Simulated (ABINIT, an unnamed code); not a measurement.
## A GW chain in ABINIT: CaC2 (C2/m)

How does a plane-wave GW calculation on CaC2 (C2/m) run from the first input to the gap?

Program: ABINIT 10.8.3. Level of theory: LDA and many-body steps on it, plane waves. Results are calculated unless marked as measured.

This is a report of a sequence of runs, with most program output left out.

### 1. Starting point

Symmetry: C2/m, No. 12, monoclinic system. Conventional cell: a = 7.158 Å, b = 3.831 Å, c = 7.416 Å, α = 90.00°, β = 106.97°, γ = 90.00°. Ca has 9 C at 2.57 to 2.92 Å nearest. Nearest to C lie 1 C at 1.25 Å and 4 Ca at 2.61 to 2.77 Å. C has 1 C at 1.25 Å and 5 Ca at 2.57 to 2.92 Å nearest. Farther neighbours are not listed.

Structure file:

```cif
data_structure
_symmetry_space_group_name_H-M 'P 1'
_symmetry_Int_Tables_number 1
_cell_length_a 4.0592
_cell_length_b 4.0592
_cell_length_c 7.4158
_cell_angle_alpha 104.911
_cell_angle_beta 104.911
_cell_angle_gamma 56.308
_cell_volume 97.24
loop_
_atom_site_label
_atom_site_type_symbol
_atom_site_fract_x
_atom_site_fract_y
_atom_site_fract_z
_atom_site_occupancy
Ca1 Ca 0.79741 0.79741 0.75351 1
Ca2 Ca 0.20259 0.20259 0.24649 1
C3 C 0.07922 0.07922 0.56431 1
C4 C 0.92078 0.92078 0.43569 1
C5 C 0.45186 0.45186 0.05825 1
C6 C 0.54814 0.54814 0.94175 1
```

The cell and positions are those that the Materials Project relaxed with its own functionals (PBE, PBE+U or r2SCAN), kept fixed.

### 2. Ground state

This step: ABINIT 10.8.3; DFT, LDA, plane waves, norm-conserving pseudopotentials.

The ground-state density comes first.

The input, run.abi:

```
acell 3*1.0 Angstrom
rprim 
  3.578898933300 -1.915293625000 -0.000000000000
  3.578898933300 1.915293625000 0.000000000000
  -2.164249283300 0.000000000000 7.092929654600
ntypat 2
znucl 20 6
natom 6
typat 1 1 2 2 2 2
xred 
  0.797409330000 0.797409330000 0.753510350000
  0.202590670000 0.202590670000 0.246489650000
  0.079222430000 0.079222430000 0.564307530000
  0.920777570000 0.920777570000 0.435692470000
  0.451857890000 0.451857890000 0.058250210000
  0.548142110000 0.548142110000 0.941749790000
pp_dirpath "pseudos"
pseudos "Ca.upf, C.upf"
ecut 37
ngkpt 6 6 4
nshiftk 1
shiftk 0 0 0
kptopt 1
chksymbreak 0
nband 25
occopt 1
tolvrs 1e-10
nstep 60
prtwf 0
optforces 0
optstress 0
indata_prefix "in"
outdata_prefix "out"
tmpdata_prefix "tmp"
```

Command:

```bash
> OMP_NUM_THREADS=1 mpirun -n 4 abinit run.abi > log
```

Elapsed: 1.7 min, on 4 MPI ranks of Arm Neoverse V1, shared host; peak memory 0.54 GiB.

This step gave:

```
total energy               : -2760.7553 eV
gap                        : 2.113 eV
k of the valence top       : -0.3333, -0.3333, 0.25
k of the conduction bottom : 0.5, 0, 0.5
least direct gap           : 2.620 eV
```

The gap is indirect, with the least direct gap 0.51 eV higher.

### 3. Empty states on the mesh, 4×4×2 mesh, 338 bands

The sums over transitions need many empty states on a uniform mesh; this step solves for them.

run.abi, as its differences from that of step 2:

```diff
@@ -19,3 +19,3 @@
 ecut 37
-ngkpt 6 6 4
+ngkpt 4 4 2
 nshiftk 1
@@ -24,9 +24,10 @@
 chksymbreak 0
-nband 25
-occopt 1
-tolvrs 1e-10
+iscf -2
+irdden 1
+istwfk *1
+nband 338
+nbdbuf 30
+tolwfr 1e-09
 nstep 60
-prtwf 0
-optforces 0
-optstress 0
+prtvol 0
 indata_prefix "in"
```

Elapsed: 9.5 min, on 4 MPI ranks; peak memory 0.91 GiB.

Numbers from this step:

* gap: 2.180 eV
* k of the valence top: 0.5, 0.5, 0.5
* k of the conduction bottom: 0.5, 0, 0.5
* least direct gap: 2.620 eV
* k points computed: 14
* lowest point of the top converged band, above the valence top: 109.7843 eV

On this mesh the gap is 2.180 eV. The earlier step found 2.113 eV, so this mesh misses an edge.

### 4. Screening, 4×4×2 mesh, 308 bands, screening to 217.7 eV

The RPA dielectric matrix is built and inverted for each q.

This step: RPA screening on LDA, plane waves, norm-conserving pseudopotentials.

run.abi, as its differences from that of step 3:

```diff
@@ -24,10 +24,11 @@
 chksymbreak 0
-iscf -2
-irdden 1
 istwfk *1
-nband 338
-nbdbuf 30
-tolwfr 1e-09
-nstep 60
-prtvol 0
+occopt 1
+irdwfk 1
+optdriver 3
+nband 308
+ecuteps 8
+inclvkb 2
+awtr 1
+symchi 1
 indata_prefix "in"
```

The job ended after 13 min (4 MPI ranks; peak memory 4.8 GiB; 51 min of CPU time).

This step gave:

```yaml
eps_infinity_with_local_fields_on_this_mesh_along_the_program_s_q_direction: 3.891
the_same_without_local_fields: 4.793
plasma_frequency: 22.59 eV
plane_waves_in_the_screening_matrix: 703
```

Local fields lower ε∞ by 19 %. On a Γ-centred mesh this coarse the value itself is usually too large, while a short band sum pulls it down.

### 5. Self-energy, 4×4×2 mesh, 308 bands, screening to 217.7 eV

The self-energy is evaluated for the states that the input lists, and the levels follow from it, in one-shot runs by the linearised quasiparticle equation.

This step: G0W0 on LDA, plane waves, norm-conserving pseudopotentials.

run.abi, as its differences from that of step 4:

```diff
@@ -27,8 +27,19 @@
 irdwfk 1
-optdriver 3
+optdriver 4
 nband 308
+gwcalctyp 0
+ecutsigx 37
+symsigma 1
+nkptgw 3
+kptgw 
+  0.5000000000 0.5000000000 0.5000000000
+  0.5000000000 0.0000000000 0.5000000000
+  0.0000000000 0.0000000000 0.0000000000
+bdgw 
+  17 20
+  17 20
+  17 20
 ecuteps 8
-inclvkb 2
-awtr 1
-symchi 1
+irdscr 1
+ppmodel 1
 indata_prefix "in"
```

The job ended after 5.6 min (4 MPI ranks; peak memory 5.7 GiB; 23 min of CPU time).

Numbers from this step:

```yaml
g0w0_gap_on_the_points_computed: 4.25 eV
starting_gap_on_the_mesh: 2.180 eV
k_of_the_valence_top: 0.5, 0.5, 0.5
k_of_the_conduction_bottom: 0.5, 0, 0.5
z_at_the_valence_top: 0.772
z_at_the_conduction_bottom: 0.818
least_direct_g0w0_gap_on_the_computed_points: 4.729 eV
```

The gap on the mesh goes from 2.18 eV to 4.25 eV, a correction of +2.07 eV. The start differs from the 2.11 eV found before because the two sample other k points.

Limits: finite bands, cutoff and mesh; coarse k mesh. v1 is the top filled band, c1 the lowest empty one. Levels before and after the correction, in eV, zero at the valence-band top of each column:

```
           conduction bottom  valence top
Kohn-Sham               2.18         0.00
     G0W0               4.25         0.00
```

```
                      level  energy (eV)
Kohn-Sham  (0.5 0.5 0.5) v2       -0.102
Kohn-Sham  (0.5 0.5 0.5) v1        0.000
Kohn-Sham  (0.5 0.5 0.5) c1        4.447
Kohn-Sham  (0.5 0.5 0.5) c2        4.922
Kohn-Sham    (0.5 0 0.5) v2       -0.561
Kohn-Sham    (0.5 0 0.5) v1       -0.439
Kohn-Sham    (0.5 0 0.5) c1        2.180
Kohn-Sham    (0.5 0 0.5) c2        4.319
     G0W0  (0.5 0.5 0.5) v2       -0.136
     G0W0  (0.5 0.5 0.5) v1        0.000
     G0W0  (0.5 0.5 0.5) c1        6.922
     G0W0  (0.5 0.5 0.5) c2        7.210
     G0W0    (0.5 0 0.5) v2       -0.635
     G0W0    (0.5 0 0.5) v1       -0.479
     G0W0    (0.5 0 0.5) c1        4.250
     G0W0    (0.5 0 0.5) c2        6.505
```

### 6. Where the time went

Times are wall times on 4 MPI ranks of Arm Neoverse V1, shared host, good to a factor of about two.

```csv
step,time,share,memory (GiB)
ground state,1.7 min,6 %,0.54
empty states on the mesh,9.5 min,32 %,0.91
screening,13 min,43 %,4.8
self-energy,5.6 min,19 %,5.7
```

### 7. Results

| Quantity | Value |
| --- | --- |
| LDA gap | 2.11 eV, indirect |
| G0W0 gap on the mesh | 4.25 eV |
| G0W0 gap over the zone (rigid shift) | 4.18 eV |
| GW settings | 4×4×2 mesh, 308 bands, screening to 217.7 eV, Godby-Needs plasmon pole |
| known limits | not at the basis limit; coarse k mesh |

**Reading.** G0W0 moves the gap on the mesh from 2.18 eV to 4.25 eV (+2.07 eV), with Z of 0.77 and 0.82 at the edges. The mesh misses the band edges by 0.07 eV in all; a rigid shift gives 4.18 eV for the zone. Local fields lower the RPA ε∞ on this mesh from 4.79 to 3.89; a Γ-centred mesh this coarse tends to raise both, most where the direct gap is narrow, while a short band sum lowers them. Only 3 of the mesh's irreducible points were corrected, so a valley elsewhere could overtake. Bands and cutoff are finite, so the gap is not at the basis limit. The miss can reach some tenths of an eV and take either sign; the mesh is an error of its own. In the G0W0 run levels were corrected at 3 k points alone, so a gap called «on the mesh» is the least over those, and an edge elsewhere would be missed. A denser mesh or path gives a starting gap of 2.11 eV: the GW mesh misses a band edge, so its gaps are not the fundamental one. The 4×4×2 mesh is coarse for this cell, which bears on the long-range parts of exchange and screening.

[Paths, hosts, dates, memory and timing lines, banners, echoed tables and standing remarks are left out of the program output.]

[Logs are printed without paths, hosts, clocks, repeated set-up lines and the standing remarks that a program may print on its own settings, such as how far it seeks lower states.]

[Runs of the session that timed out or met a known fault of the program may be left out.]

[Hosts, paths, dates, database ids (printed as entryN), source tags and the programs' standing remarks are cut or masked in the printed files.]

[G0W0 gaps are taken among the corrected bands and points alone; a level outside them can change the order at an edge.]

[Where the unnamed code stands beside ABINIT at settings called matched, ABINIT's density can come from a denser mesh and the files from another edition; pairs whose starting gaps differed by over 0.03 eV were left out, so agreement reads better than it is.]
